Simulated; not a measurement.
# Meshes and cutoff for the phonons of KF (Pm-3m), part 4 of 4

Wanted: convergence of the phonons of KF (Pm-3m) against cost.

DFT LDA, scalar-relativistic, plane waves, PAW; PAW set soft_1.

So far. Step 11 (Another k mesh, q mesh 2×2×2): The highest optical mode at the zone centre (no LO-TO term) is 180.8 cm⁻¹, +0.0 cm⁻¹ against the base run. Step 12 (Another k mesh, k-mesh 12×12×12, q mesh 2×2×2): The highest optical mode at the zone centre (no LO-TO term) is 180.8 cm⁻¹, +0.0 cm⁻¹ against the base run. The relaxed cell has a = 3.083 Å (conventional setting).

## 16. Another cutoff, cutoff 290 eV, q mesh 2×2×2

The cutoff is set to 290 eV on a small fixed q mesh.

input.yaml reads:

```yaml
crystal:
  lattice:
    - [3.0831865733, 0.0, 0.0]
    - [0.0, 3.0831865733, 0.0]
    - [0.0, 0.0, 3.0831865733]
  atoms:
    - { symbol: K, position: [0.0, 0.0, 0.0] }
    - { symbol: F, position: [0.5, 0.5, 0.5] }
kpoints:
  mp_grid: { grid: [8, 8, 8] }
hamiltonian:
  xc: lda
  pseudopotentials: { kind: paw, paw: { folder: soft_1 }, xc_functional: pbe }
scf:
  occupations: { method: fixed }
output:
  eigenvalues: true
phonons:
  method: dfpt
  qmesh: [2, 2, 2]
  temperatures: { t_max: 1000, t_step: 50 }
  qpath:
    path:
      - [[0.0, 0.0, 0.0], [0.0, 0.5, 0.0], [0.5, 0.5, 0.0], [0.0, 0.0, 0.0], [0.5, 0.5, 0.5], [0.0, 0.5, 0.0]]
      - [[0.5, 0.5, 0.5], [0.5, 0.5, 0.0]]
    npoints: 10
basis:
  ecutwfc: 290
```

Started as:

```console
> dft run input.yaml --threads 4 --pin off --max-ram 10240MiB --backend cpu --events-out ev --progress --plain --runs-dir out
```

Numbers of over 12 decimals in the logs are rounded to 6 here.

The program printed:

```text
[...]
Crystal: 2 atoms, lattice volume = 29.309 Å³
Basis set: ecut = 290 eV, 341 PW (Γ), exchange–correlation on 36×36×36 points (8 copies of the dense FFT grid, shifted against one another)
Bands: 12, of which v1, the nominal top of the filled ones, is band 8 counted from 1 (7 counted from 0)
Symmetry: 48 space group operations
k-points: 35 of 512
[...]
SCF iter   1: F=—  HF=-2295.611331 eV  |F-HF|=—  |Δ(HF+E_count)|=         —  Δρ=2.48e-1  dr2=1.46e1  ethr=3.10e-3  ⟨swp⟩=4.8  Hψ=2358  notcnv=0  defer=36
[...]
SCF iter  10: F=-2291.984389 eV  HF=-2291.984389 eV  |F-HF|=9.09e-13  |Δ(HF+E_count)|=  6.08e-10  Δρ=7.67e-8  dr2=1.58e-12  ethr=1.00e-12  ⟨swp⟩=5.1  Hψ=2614  notcnv=0
SCF 1 converged in 10 iterations: F = -2291.984389 eV  dr2 = 1.58e-12
[...]
k-points: 75 of 512 (irreducible under 8 space group operations, time reversal used)
[...]
SCF iter   4: F=-2291.984389 eV  HF=-2291.984389 eV  |F-HF|=5.00e-11  |Δ(HF+E_count)|=  2.68e-11  Δρ=5.88e-7  dr2=6.07e-11  ethr=1.00e-12  ⟨swp⟩=4.2  Hψ=3383  notcnv=0
SCF 2 converged in 4 iterations: F = -2291.984389 eV  dr2 = 6.07e-11
[...]
SCF converged after 10 iterations
Free energy (F): -2291.984389 eV
[...]
Internal energy: -2291.984389 eV  (E = F + TS)
E sigma→0 (E₀):  -2291.984389 eV
Fermi energy:    3.641237 eV
[...]
--- Band table (eV; the first three rows and the last of 35) ---
  k-point 0: bands = [... 4 lower, -5.5748, 3.5900, 3.5900, 3.5900, 10.8356, 11.8982, 11.8982, 18.3609]
  k-point 1: bands = [... 4 lower, -5.5472, 3.3438, 3.5574, 3.5574, 11.3062, 12.0397, 12.3751, 18.0717]
  k-point 2: bands = [... 4 lower, -5.4758, 2.7854, 3.5039, 3.5039, 12.3846, 12.4293, 13.6681, 17.4934]
  k-point 34: bands = [... 4 lower, -6.4427, 2.2466, 2.2466, 2.2466, 14.7379, 14.7379, 14.7379, 20.2948]
[...]
ASR residual: 6.317e-5 → 0.000e0 eV/Å²; symmetrization residual: 2.463e-6 eV/Å²
  ASR residual per site (eV/Å²): 2.84e-5 6.32e-5
  Γ frequencies (cm⁻¹): 0.00 0.00 0.00 168.18 168.18 168.18
[...]
ε∞ (high-frequency dielectric tensor):
        2.302852     0.000000     0.000000
        0.000000     2.302852     0.000000
       -0.000000     0.000000     2.302852
[...]
Born effective charges Z* (e; rows j = field, columns β = displacement):
    site 0:
         1.19527    0.00000   -0.00000
        -0.00000    1.19527    0.00000
        -0.00000    0.00000    1.19527
    site 1:
        -1.19527   -0.00000    0.00000
         0.00000   -1.19527    0.00000
         0.00000    0.00000   -1.19527
  Z* charge neutrality: 6.399e-7 e pre-enforcement
[...]
optical modes at Γ without the LO–TO term, one row a degenerate level:
      ω (cm⁻¹)  modes    IR ((D/Å)²/amu)
        168.18      3             7.7338
  optical modes at Γ + LO–TO along q̂ = [1.0000, 0.0000, 0.0000]:
      ω (cm⁻¹)  modes    IR ((D/Å)²/amu)
        168.18      2             5.1559
        331.28      1             2.5779
  optical modes at Γ + LO–TO along q̂ = [0.0000, 1.0000, 0.0000]:
      ω (cm⁻¹)  modes    IR ((D/Å)²/amu)
        168.18      2             5.1559
        331.28      1             2.5779
  optical modes at Γ + LO–TO along q̂ = [0.0000, 0.0000, 1.0000]:
      ω (cm⁻¹)  modes    IR ((D/Å)²/amu)
        168.18      2             5.1559
        331.28      1             2.5779
--- Phonons (arbitrary-q DFPT): 4 irreducible q on the 2×2×2 mesh ---
[...]
interpolated dispersion: 63 rows × 6 modes
[...]
```

Run time: 5.3 s. Hardware: 4 threads of Arm Neoverse V2, shared host; peak memory 0.45 GiB.

The run finished; it serves as a test, and its numbers are not taken as the result.

## 17. Another cutoff, cutoff 360 eV, q mesh 2×2×2

The cutoff is set to 360 eV on a small fixed q mesh.

input.yaml: that of step 16 with these lines changed.

```diff
@@ -27,2 +27,2 @@
 basis:
-  ecutwfc: 290
+  ecutwfc: 360
```

The program printed:

```text
[...]
Crystal: 2 atoms, lattice volume = 29.309 Å³
Basis set: ecut = 360 eV, 461 PW (Γ), exchange–correlation on 40×40×40 points (8 copies of the dense FFT grid, shifted against one another)
Bands: 12, of which v1, the nominal top of the filled ones, is band 8 counted from 1 (7 counted from 0)
Symmetry: 48 space group operations
k-points: 35 of 512
[...]
optical modes at Γ + LO–TO along q̂ = [0.0000, 1.0000, 0.0000]:
      ω (cm⁻¹)  modes    IR ((D/Å)²/amu)
        180.79      2             5.1265
        336.77      1             2.5633
  optical modes at Γ + LO–TO along q̂ = [0.0000, 0.0000, 1.0000]:
      ω (cm⁻¹)  modes    IR ((D/Å)²/amu)
        180.79      2             5.1265
        336.77      1             2.5633
--- Phonons (arbitrary-q DFPT): 4 irreducible q on the 2×2×2 mesh ---
[...]
interpolated dispersion: 63 rows × 6 modes
[...]
[key lines of the parts left out:]
SCF converged after 10 iterations
Free energy (F): -2292.620448 eV
Fermi energy:    3.625413 eV
```

It took 6 s on 4 threads; peak memory 0.49 GiB.

The highest optical mode at the zone centre (no LO-TO term) is 180.8 cm⁻¹, -0.0 cm⁻¹ against the base run.

## 18. Another cutoff, cutoff 550 eV, q mesh 2×2×2

The cutoff is set to 550 eV on a small fixed q mesh.

input.yaml: that of step 17 with these lines changed.

```diff
@@ -27,2 +27,2 @@
 basis:
-  ecutwfc: 360
+  ecutwfc: 550
```

The program printed:

```text
[...]
Crystal: 2 atoms, lattice volume = 29.309 Å³
Basis set: ecut = 550 eV, 847 PW (Γ), exchange–correlation on 48×48×48 points (8 copies of the dense FFT grid, shifted against one another)
Bands: 12, of which v1, the nominal top of the filled ones, is band 8 counted from 1 (7 counted from 0)
Symmetry: 48 space group operations
k-points: 35 of 512
[...]
optical modes at Γ + LO–TO along q̂ = [0.0000, 1.0000, 0.0000]:
      ω (cm⁻¹)  modes    IR ((D/Å)²/amu)
        180.65      2             5.1326
        336.74      1             2.5663
  optical modes at Γ + LO–TO along q̂ = [0.0000, 0.0000, 1.0000]:
      ω (cm⁻¹)  modes    IR ((D/Å)²/amu)
        180.65      2             5.1326
        336.74      1             2.5663
--- Phonons (arbitrary-q DFPT): 4 irreducible q on the 2×2×2 mesh ---
[...]
interpolated dispersion: 63 rows × 6 modes
[...]
[key lines of the parts left out:]
SCF converged after 10 iterations
Free energy (F): -2292.684206 eV
Fermi energy:    3.632779 eV
```

Wall time 10 s (4 threads); peak memory 0.53 GiB; 37 s of CPU time.

Frequencies (cm⁻¹) solved at each irreducible wavevector; negative means imaginary. Frequencies by wavevector, by row:

| q in reciprocal lattice units | star | mode 1 | mode 2 | mode 3 | mode 4 | mode 5 | mode 6 |
| --- | --- | --- | --- | --- | --- | --- | --- |
| 0 0 0 | 1 | 0 | 0 | 0 | 180.7 | 180.7 | 180.7 |
| 0 0 -0.5 | 3 | 86.9 | 86.9 | 155.2 | 155.2 | 234.4 | 295.4 |
| 0 -0.5 -0.5 | 3 | 67.8 | 138 | 182.8 | 182.8 | 231.2 | 231.2 |
| -0.5 -0.5 -0.5 | 1 | 172.4 | 172.4 | 172.4 | 230 | 230 | 230 |

The highest optical mode at the zone centre (no LO-TO term) is 180.7 cm⁻¹, -0.2 cm⁻¹ against the base run.

## 19. Results

```yaml
mean_frequency_q_mesh_2x2x2: 175 cm⁻¹
mean_frequency_q_mesh_3x3x3: 176 cm⁻¹
mean_frequency_q_mesh_6x6x6: 176 cm⁻¹
highest_optical_mode_at_the_zone_centre_no_lo_to_term_k_mesh_2x2x2: 143 cm⁻¹
highest_optical_mode_at_the_zone_centre_no_lo_to_term_k_mesh_4x4x4: 181 cm⁻¹
highest_optical_mode_at_the_zone_centre_no_lo_to_term_k_mesh_6x6x6: 181 cm⁻¹
highest_optical_mode_at_the_zone_centre_no_lo_to_term_k_mesh_8x8x8: 181 cm⁻¹
highest_optical_mode_at_the_zone_centre_no_lo_to_term_k_mesh_12x12x12: 181 cm⁻¹
highest_optical_mode_at_the_zone_centre_no_lo_to_term_cutoff_170_ev: -164 cm⁻¹
highest_optical_mode_at_the_zone_centre_no_lo_to_term_cutoff_230_ev: 197 cm⁻¹
highest_optical_mode_at_the_zone_centre_no_lo_to_term_cutoff_290_ev: 168 cm⁻¹
highest_optical_mode_at_the_zone_centre_no_lo_to_term_cutoff_360_ev: 181 cm⁻¹
highest_optical_mode_at_the_zone_centre_no_lo_to_term_cutoff_550_ev: 181 cm⁻¹
```

**Reading.** Over the whole q mesh series, coarse runs included, the mean frequency runs from 174.9 to 175.6 cm⁻¹; from 2×2×2 on it stays within 0.7 cm⁻¹ of the finest run (6×6×6), against a tolerance of 1.8. The k mesh changes along this series too, so part of the change is its. Over the whole k mesh series, coarse runs included, the lowest mode on the q mesh (acoustic modes at Γ apart) runs from 28.8 to 67.9 cm⁻¹; from 4×4×4 on all solved modes stay within 0.4 cm⁻¹ of the finest run (12×12×12), against a tolerance of 3.0. Over the whole cutoff series, coarse runs included, the lowest mode on the q mesh (acoustic modes at Γ apart) runs from -164.0 to 81.4 cm⁻¹; from 360 eV on all solved modes stay within 0.9 cm⁻¹ of the finest run (550 eV), against a tolerance of 3.0. All runs share the cell relaxed at the base settings, which is not exactly at rest under another k mesh or cutoff. The PAW files were made for PBE and serve the other functionals too. These are harmonic frequencies at zero temperature: anharmonic shifts, linewidths and thermal expansion are left out.

[Logs are printed without paths, hosts, clocks, repeated set-up lines and the standing remarks that a program may print on its own settings, such as how far it seeks lower states.]

[Hosts, paths, dates, database ids (printed as entryN), source tags and the programs' standing remarks are cut or masked in the printed files.]
